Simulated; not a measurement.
# V_Al in SrAl2S4 (Cccm): charge-transition levels and formation energies

Aim: at which Fermi levels does V_Al in SrAl2S4 (Cccm) change its charge? The model is a cell of 56 host atoms with 1 Al taken out.

Calculated with an electronic-structure code; place-levels on PBEsol runs: charge-transition levels and formation energies with image-charge correction and potential alignment at the atomic sites.

Report form: the programs' logs are mostly left out.

## Step 1: Set-up

The cell holds 55 atoms: 8 Sr, 15 Al and 32 S. Cell: a = 14.695 Å, b = 11.978 Å, c = 11.937 Å, α = 75.8°, β = 52.2°, γ = 52.0°. It derives from SrAl2S4 (space group Cccm). Nearest the centre at fractional (0.619, 0.381, 0.620): S30 at 2.25 Å, S47 at 2.27 Å, S53 at 2.27 Å, S27 at 2.29 Å, Al13 at 2.95 Å, Al14 at 2.98 Å, S25 at 3.71 Å, Sr4 at 3.76 Å.

Screening for the image-charge correction: ε∞ = (5.15, 4.65, 4.64), ε0 = (9.32, 8.46, 7.92), computed on the host (DFPT, PBEsol).

The cell's shortest repeat is 11.8 Å.

## Step 2: Charge states

A transition level is the Fermi level at which two charge states cost the same, so each charge needs its own total energy, at its own relaxed structure.

Random displacements of about 0.05 Å break the site symmetry at the start, so that the relaxation can reach a distorted minimum if there is one. Forces are taken at one point at (¼, ¼, ¼). The cell holds 3 electrons more than the neutral one, with a uniform background that keeps it neutral on the whole.

The sampling was tested on the host first: at the k-points planned (1x1x1 shifted 0.25 0.25 0.25) its energy lies 0.001 eV an atom from the dense-mesh value, under the bound of 0.02 eV set for this test; that bounds the host's error, not the defect's.

One of the inputs; charge, spin and start change from state to state.

qm3.relax/input.yaml reads:

```yaml
crystal:
  lattice:
    - [0.0, 10.36681709, 10.41477452]
    - [5.91708563, 0.0, 10.41477452]
    - [5.91708563, 10.36681709, 0.0]
  atoms:
    - { symbol: Sr, position: [0.375, 0.875, 0.125] }
    - { symbol: Sr, position: [0.375, 0.875, 0.625] }
    - { symbol: Sr, position: [0.875, 0.375, 0.125] }
    - { symbol: Sr, position: [0.875, 0.375, 0.625] }
[... 1 atom line left out ...]
    - { symbol: Sr, position: [0.125, 0.625, 0.875] }
    - { symbol: Sr, position: [0.625, 0.125, 0.375] }
    - { symbol: Sr, position: [0.625, 0.125, 0.875] }
[... 4 atom lines left out ...]
    - { symbol: Al, position: [0.38139061, 0.61860939, 0.88018632] }
    - { symbol: Al, position: [0.88139061, 0.11860939, 0.38018632] }
[... 9 atom lines left out ...]
    - { symbol: S, position: [0.32363615, 0.67636385, 0.09106717] }
    - { symbol: S, position: [0.32363615, 0.67636385, 0.59106717] }
[... 1 atom line left out ...]
    - { symbol: S, position: [0.82363615, 0.17636385, 0.59106717] }
[... 1 atom line left out ...]
    - { symbol: S, position: [0.17636385, 0.82363615, 0.90893283] }
    - { symbol: S, position: [0.67636385, 0.32363615, 0.40893283] }
    - { symbol: S, position: [0.67636385, 0.32363615, 0.90893283] }
[... 10 atom lines left out ...]
    - { symbol: S, position: [0.91743096, 0.41743096, 0.33256904] }
[... 1 atom line left out ...]
    - { symbol: S, position: [0.08256904, 0.08256904, 0.16743096] }
[... 2 atom lines left out ...]
    - { symbol: S, position: [0.58256904, 0.58256904, 0.66743096] }
[... 3 atom lines left out ...]
    - { symbol: S, position: [0.58256904, 0.08256904, 0.66743096] }
[... 1 atom line left out ...]
    - { symbol: S, position: [0.41743096, 0.41743096, 0.83256904] }
    - { symbol: S, position: [0.91743096, 0.91743096, 0.33256904] }
    - { symbol: S, position: [0.91743096, 0.91743096, 0.83256904] }
  host:
    repeats: [1, 1, 1]
    atoms:
      - { symbol: Sr, position: [0.375, 0.875, 0.125] }
      - { symbol: Sr, position: [0.375, 0.875, 0.625] }
      # ... 54 more atoms of the perfect host
total_charge: -3
basis:
  ecutwfc: 420
  xc_grid: 2
hamiltonian:
  xc: pbesol
kpoints:
  mp_grid: { grid: [1, 1, 1], shift: [0.25, 0.25, 0.25] }
scf:
  occupations: { method: fixed }
  max_iter: 100
output:
  forces: true
  charged_corrections:
    epsilon: [5.15, 4.65, 4.64]
    static_epsilon: [9.32, 8.46, 7.92]
    defect_position: [0.619155, 0.380845, 0.62021]
relax:
  f_tol: 0.02
  max_steps: 80
  random_displacement: { amplitude: 0.05, seed: 4402 }
checkpoint:
  write: "../qm3.relax.run"
  compress: false
  write_wavefunctions: true
  write_every: 100000
```

On the command line:

```sh
$ dft run input.yaml --threads 8 --pin off --max-ram 22609MiB --backend cpu --events-out ev --progress --plain --runs-dir out
```

The relaxed structure is kept and the sampling changed to a 2×2×2 shifted mesh.

The run of this state that the levels use, under PBEsol:

qm3.point/input.yaml reads:

```yaml
crystal:
  checkpoint: "../qm3.relax.run"
  host: checkpoint
total_charge: -3
basis:
  ecutwfc: 420
  xc_grid: 2
hamiltonian:
  xc: pbesol
kpoints:
  mp_grid: { grid: [2, 2, 2], shift: [0.5, 0.5, 0.5] }
scf:
  occupations: { method: fermi_dirac, width: 0.01 }
  max_iter: 100
output:
  forces: true
  eigenvalues: true
  charged_corrections:
    epsilon: [5.15, 4.65, 4.64]
    static_epsilon: [9.32, 8.46, 7.92]
    defect_position: [0.619155, 0.380845, 0.62021]
  eigenstates: { localisation: true }
  populations: true
checkpoint:
  read: "../qm3.relax.run"
  write: "../qm3.point.run"
  compress: false
  write_wavefunctions: false
  write_every: 100000
```

Relaxations under PBEsol at one point at (¼, ¼, ¼); times on 8 threads of Arm Neoverse V2, shared host:

| charge | moment (μB) | occupations | outcome | steps | largest displacement against the far atoms (Å) | time |
| --- | --- | --- | --- | --- | --- | --- |
| −3 | 0 | fixed | converged | 10 | 0.61 | 60 s |
| −2 | 1 | fixed | converged | 14 | 0.61 | 3.5 min |
| −1 | 0 | fixed | converged | 16 | 0.39 | 2.2 min |
| −1 | 2 | fixed | converged | 6 | 0.15 | 88 s |
| 0 | 1 | fixed | converged | 11 | 0.73 | 3.7 min |
| 0 | 3 | fixed | converged | 7 | 0.17 | 2.1 min |
| +1 | 0 | fixed | converged | 9 | 0.77 | 96 s |
| +1 | 2 | fixed | converged | 15 | 1.69 | 5.1 min |

Single points under PBEsol at a 2×2×2 shifted mesh; times on 8 threads of Arm Neoverse V2, shared host:

| charge | moment (μB) | occupations | outcome | time |
| --- | --- | --- | --- | --- |
| −3 | 0 | fermi-dirac | converged | 59 s |
| −2 | 1 | fermi-dirac | converged | 2.8 min |
| −1 | 0 | fermi-dirac | converged | 61 s |
| −1 | 2 | fermi-dirac | converged | 2.1 min |
| 0 | 1 | fermi-dirac | converged | 1.9 min |
| 0 | 3 | fermi-dirac | converged | 1.9 min |
| +1 | 0 | fermi-dirac | converged | 44 s |
| +1 | 2 | fermi-dirac | converged | 1.9 min |

Distances (Å) from the ideal centre to the nearest atoms after relaxation with PBEsol:

| charge | moment (μB) | 1. | 2. | 3. | 4. | 5. | 6. |
| --- | --- | --- | --- | --- | --- | --- | --- |
| −3 | 0 | S 2.19 | S 2.45 | S 2.47 | Al 2.75 | S 2.89 | Al 2.92 |
| −2 | 1 | S 2.12 | S 2.21 | S 2.39 | S 2.89 | Al 2.90 | Al 2.90 |
| −1 | 0 | S 1.95 | S 2.09 | S 2.35 | S 2.64 | Al 2.92 | Al 2.93 |
| −1 | 2 | S 2.18 | S 2.28 | S 2.32 | S 2.41 | Al 2.93 | Al 3.00 |
| 0 | 1 | S 1.62 | S 1.72 | S 2.37 | S 2.40 | Al 2.90 | Al 3.24 |
| 0 | 3 | S 2.10 | S 2.17 | S 2.25 | S 2.36 | Al 2.91 | Al 2.97 |
| +1 | 0 | S 1.70 | S 1.70 | S 1.75 | S 1.84 | Al 3.20 | Al 3.36 |
| +1 | 2 | S 0.74 | S 2.19 | S 2.35 | S 2.41 | Al 2.91 | Al 3.05 |

## Step 3: Placing the levels, PBEsol

A charged cell interacts with its images and the background, and its potential has another zero than the host's. place-levels removes the first by a point-charge model, screened by the static dielectric constant since the ions have relaxed around the charge, and the second by comparing potentials at atoms far from the defect.

The host is a run of the defect-free crystal in the same cutoffs, grids and k-points, so that basis and sampling errors cancel in part in the differences. Its band edges come from a run of the primitive cell that searches the zone for them. The host is run in a cell of 28 atoms on a matching mesh. Chemical potentials are energies per atom of Al (fcc), run with the same functional and cutoff.

levels.point.yaml reads:

```yaml
host:
  run: host.point.run
  levels_from: { run: edges.point.run }
states: [qm3.point.run, qm2_M1.point.run, qm1.point.run, qm1_M2.point.run, q0_M1.point.run, q0_M3.point.run, qp1.point.run, qp1_M2.point.run]
geometry_from:
  qm3.point.run: qm3.relax.run
  qm2_M1.point.run: qm2_M1.relax.run
  qm1.point.run: qm1.relax.run
  qm1_M2.point.run: qm1_M2.relax.run
  q0_M1.point.run: q0_M1.relax.run
  q0_M3.point.run: q0_M3.relax.run
  qp1.point.run: qp1.relax.run
  qp1_M2.point.run: qp1_M2.relax.run
  host.point.run: host.relax.run
chemical_potentials:
  Al:
    energy: -524.553864
    dataset: <sha256 of the dataset>
epsilon: [5.15, 4.65, 4.64]
static_epsilon: [9.32, 8.46, 7.92]
vertical:
  - { from: qm3.point.run, to: qm3.point_neutral.run }
  - { from: qm2_M1.point.run, to: qm2_M1.point_neutral.run }
  - { from: qm1.point.run, to: qm1.point_neutral.run }
  - { from: qm1_M2.point.run, to: qm1_M2.point_neutral.run }
  - { from: qp1.point.run, to: qp1.point_neutral.run }
  - { from: qp1_M2.point.run, to: qp1_M2.point_neutral.run }
```

On the command line:

```sh
$ dft place-levels levels.point.yaml -- --threads 8 --pin off --max-ram 22609MiB
```

The job ended after 0.95 s (8 threads of Arm Neoverse V2, shared host).

Under PBEsol the gap is 3.80 eV, (+1/0) 0.77, (0/−1) 1.59, (−1/−2) 1.31, (−2/−3) 1.86 eV; the steps are inverted, so the lowest state changes at (0/−2) 1.45 eV.

Levels between the charges placed, in eV above the valence top:

|  | gap (eV) | (+1/0) | (0/−1) | (−1/−2) | (−2/−3) |
| --- | --- | --- | --- | --- | --- |
| PBEsol | 3.80 | 0.77 | 1.59 | 1.31 | 1.86 |

Corrections by state:

| charge | moment (μB) | image terms and alignment (eV) | band filling (eV) | ε used | over the lowest of its charge, as the program ranks them, band filling apart (eV) |
| --- | --- | --- | --- | --- | --- |
| +1 | 0.0 | 0.101 | - | principal values (7.92, 8.46, 9.32) | 0.000 |
| 0 | 1.0 | 0.000 | - | - | 0.000 |
| −1 | 2.0 | 0.378 | - | principal values (7.92, 8.46, 9.32) | 0.000 |
| −2 | 1.0 | 1.138 | - | principal values (7.92, 8.46, 9.32) | 0.000 |
| −3 | 0.0 | 2.352 | - | principal values (7.92, 8.46, 9.32) | 0.000 |
| +1 | 2.0 | 0.069 | - | principal values (7.92, 8.46, 9.32) | 0.494 |
| 0 | 3.0 | 0.000 | - | - | 0.981 |
| −1 | 0.0 | 0.371 | - | principal values (7.92, 8.46, 9.32) | 0.238 |

The charged structures listed were also run neutral, and place-levels reads from each pair, by the potential or the spins, how wide the charge is by which they differ; that can be the carrier of either run.

| charge | rms radius (Å) | spread where it is widest against the cell (Å) | wide from (Å) | reading |
| --- | --- | --- | --- | --- |
| +1 | 2.7 | 1.57 | 1.60 | narrow |
| −1 | 3.8 | 2.27 | 1.60 | wide |
| −2 | 4.7 | 2.83 | 1.60 | wide |
| −3 | 2.2 | 2.03 | 1.60 | wide |

The neutral runs of these pairs need not share the spin of the lowest neutral state, and very wide values only mean spread over the cell.

From the program's caveats on the states, each cut to its opening words:

- charge +1: its displacements don't fall off away from the defect: farther atoms stand 0.041 Å off the host's places
- charge 0 (1 μB): its displacements don't fall off away from the defect: farther atoms stand 0.035 Å off the host's places
- charge −1 (2 μB): it parts from the run at its places by a charge that spreads by about 2.3 Å along one vector (1.6 Å or more is wide), by its potential at epsilon [5.15, 4.65, [...]
- charge −1 (2 μB): its displacements don't fall off away from the defect: farther atoms stand 0.023 Å off the host's places
- charge −2 (1 μB): it parts from the run at its places by a charge that spreads by about 2.8 Å along one vector (1.6 Å or more is wide), by its potential at epsilon [5.15, 4.65, [...]
- charge −2 (1 μB): its displacements don't fall off away from the defect: farther atoms stand 0.038 Å off the host's places
- charge −3, +1 (2 μB): it parts from the run at its places by a charge that spreads by about 2 Å along one vector (1.6 Å or more is wide), by the spins about the atoms, where the [...]
- charge −3: the far atoms show a dipole or second moment of the defect's charge, for which the correction takes or leaves out 0.055 eV: further moments aren't read, and [...]
- charge −3: its displacements don't fall off away from the defect: farther atoms stand 0.039 Å off the host's places
- charge +1 (2 μB), −1: its displacements don't fall off away from the defect: farther atoms stand 0.027 Å off the host's places
- charge 0 (3 μB): its displacements don't fall off away from the defect: farther atoms stand 0.014 Å off the host's places
- charge −1: it parts from the run at its places by a charge that spreads by about 2.4 Å along one vector (1.6 Å or more is wide), by its potential at epsilon [5.15, 4.65, [...]

Chemical potentials of the elements' reference phases, run alike. Formation energy by charge state (elemental references; gap 3.80 eV):

| charge | at valence top (eV) | at conduction bottom (eV) | correction included (eV) |
| --- | --- | --- | --- |
| +1 | 4.97 | 8.77 | 0.10 |
| 0 | 5.74 | 5.74 | 0.00 |
| −1 | 7.33 | 3.53 | 0.38 |
| −2 | 8.64 | 1.04 | 1.14 |
| −3 | 10.50 | -0.90 | 2.35 |

| Fermi level (eV) | lowest formation energy (eV) |
| --- | --- |
| 0.00 | 4.97 |
| 0.35 | 5.32 |
| 0.69 | 5.66 |
| 1.04 | 5.74 |
| 1.38 | 5.74 |
| 1.73 | 5.19 |
| 2.07 | 4.28 |
| 2.42 | 3.24 |
| 2.76 | 2.21 |
| 3.11 | 1.17 |
| 3.45 | 0.14 |
| 3.80 | -0.90 |

## Step 4: The same at the relaxations' own k-points

The relaxations' own energies give the levels at their sampling, for comparison.

levels.relax_mesh.yaml reads:

```yaml
host:
  run: host.relax.run
  levels_from: { run: edges.relax.run }
states: [qm3.relax.run, qm2_M1.relax.run, qm1.relax.run, qm1_M2.relax.run, q0_M1.relax.run, q0_M3.relax.run, qp1.relax.run, qp1_M2.relax.run]
chemical_potentials:
  Al:
    energy: -524.553864
    dataset: <sha256 of the dataset>
```

On the command line:

```sh
$ dft place-levels levels.relax_mesh.yaml -- --threads 8 --pin off --max-ram 22609MiB
```

Run time: 0.26 s. Hardware: 8 threads.

Levels between neighbouring charges, in eV above the valence top:

|  | gap (eV) | (+1/0) | (0/−1) | (−1/−2) | (−2/−3) |
| --- | --- | --- | --- | --- | --- |
| one point at (¼, ¼, ¼) | 3.80 | 0.77 | 1.60 | 1.31 | 1.87 |
| a 2×2×2 shifted mesh | 3.80 | 0.77 | 1.59 | 1.31 | 1.86 |

Going from one point at (¼, ¼, ¼) to a 2×2×2 shifted mesh moves the levels that carry no band-filling term by up to 0.01 eV and formation energies against the elements by up to 0.01 eV.

## Step 5: Levels against the band edges, LDA

LDA on the same structure is run to see how far the result rests on the functional, though not on the errors that semilocal functionals share; the sampling changes too, to one point at (¼, ¼, ¼), so differences hold both changes.

qm3.lda/input.yaml reads:

```yaml
crystal:
  checkpoint: "../qm3.relax.run"
  host: checkpoint
total_charge: -3
basis:
  ecutwfc: 420
  xc_grid: 2
hamiltonian:
  xc: lda
kpoints:
  mp_grid: { grid: [1, 1, 1], shift: [0.25, 0.25, 0.25] }
scf:
  occupations: { method: fermi_dirac, width: 0.01 }
  max_iter: 100
output:
  forces: true
  eigenvalues: true
  charged_corrections:
    epsilon: [5.15, 4.65, 4.64]
    static_epsilon: [9.32, 8.46, 7.92]
    defect_position: [0.619155, 0.380845, 0.62021]
  eigenstates: { localisation: true }
  populations: true
  band_densities: [{ bands: [v1, v1] }, { bands: [c1, c1] }]
  write_density: true
  write_potential: true
  volumetric_format: npy
checkpoint:
  write: "../qm3.lda.run"
  compress: false
  write_wavefunctions: false
  write_every: 100000
```

It took 17 s on 8 threads; peak memory 1.7 GiB; 93 s of CPU time.

levels.lda.yaml reads:

```yaml
host:
  run: host.lda.run
  levels_from: { run: edges.lda.run }
states: [qm3.lda.run, qm2_M1.lda.run, qm1.lda.run, qm1_M2.lda.run, q0_M1.lda.run, q0_M3.lda.run, qp1.lda.run, qp1_M2.lda.run]
geometry_from:
  qm3.lda.run: qm3.relax.run
  qm2_M1.lda.run: qm2_M1.relax.run
  qm1.lda.run: qm1.relax.run
  qm1_M2.lda.run: qm1_M2.relax.run
  q0_M1.lda.run: q0_M1.relax.run
  q0_M3.lda.run: q0_M3.relax.run
  qp1.lda.run: qp1.relax.run
  qp1_M2.lda.run: qp1_M2.relax.run
  host.lda.run: host.relax.run
chemical_potentials:
  Al:
    energy: -512.883432
    dataset: <sha256 of the dataset>
```

On the command line:

```sh
$ dft place-levels levels.lda.yaml -- --threads 8 --pin off --max-ram 22609MiB
```

Elapsed: 0.64 s, on 8 threads.

Under LDA the gap is 3.67 eV, (+1/0) 0.78, (0/−1) 1.60, (−1/−2) 1.28, (−2/−3) 1.82 eV; the steps are inverted, so the lowest state changes at (0/−2) 1.44 eV.

## Step 6: The ladder

Levels between neighbouring charges, in eV above each run's own valence top:

|  | gap (eV) | (+1/0) | (0/−1) | (−1/−2) | (−2/−3) | CPU time a state at this stage (restarts are quicker than cold starts) |
| --- | --- | --- | --- | --- | --- | --- |
| PBEsol, 2×2×2 shifted mesh | 3.80 | 0.77 | 1.59 | 1.31 | 1.86 | 10 min |
| LDA on PBEsol structures, (¼, ¼, ¼) | 3.67 | 0.78 | 1.60 | 1.28 | 1.82 | 3.1 min |

## Step 7: What came out

```json
{
 "gap of the host": "3.80 eV (PBEsol)",
 "level (plus 1/0)": "0.77 eV above the valence top",
 "level (0/minus 1)": "1.59 eV above the valence top, not a change between lowest states",
 "level (minus 1/minus 2)": "1.31 eV above the valence top, not a change between lowest states",
 "level (minus 2/minus 3)": "1.86 eV above the valence top",
 "level (0/minus 2)": "1.45 eV above the valence top",
 "lowest of the charges placed, just above the valence top (0.02 eV)": "+1",
 "lowest of the charges placed, just below the conduction bottom (0.02 eV)": "−3",
 "lowest formation energy at mid-gap of the charges run, elemental references": "4.80 eV"
}
```

In words: Of the charges placed (−3, −2, −1, 0 and +1), the lowest changes at 0.77 eV (+1/0), 1.45 eV (0/−2) and 1.86 eV (−2/−3) above the valence top, in a gap of 3.80 eV. (0/−2) passes over charge −1, which lies 0.14 eV above the two there; a lower structure or spin state of it, if missed, would change that. Charges above +1 and below −3 were not placed, so these runs say nothing of levels that involve them. States placed: +1 at 0 μB and 2 μB; 0 at 1 μB and 3 μB; −1 at 2 μB and 0 μB; −2 at 1 μB; −3 at 0 μB. Other spin states or structures, where not listed, weren't placed. Corrections reach 2.4 eV, so the cell is small for these charges and their levels are rough. Going from one point at (¼, ¼, ¼) to a 2×2×2 shifted mesh moves the levels that carry no band-filling term by up to 0.01 eV and formation energies against the elements by up to 0.01 eV. Limits: PBEsol makes the gap too small and tends to spread out bound carriers.

[Logs are printed without paths, hosts, clocks, repeated set-up lines and the standing remarks that a program may print on its own settings, such as how far it seeks lower states.]

[Hosts, paths, dates, database ids (printed as entryN), source tags and the programs' standing remarks are cut or masked in the printed files.]

[Where a table of states has a column of steps, it counts the stored structures, which are thinned; the runs took as many ionic steps or more.]

[A defect's name tells the site on which it was built; relaxed atoms can leave that site.]

[For some hosts the program warned that the k-mesh of the response run may be too coarse for force constants and the static dielectric constant; such warnings are not shown here.]
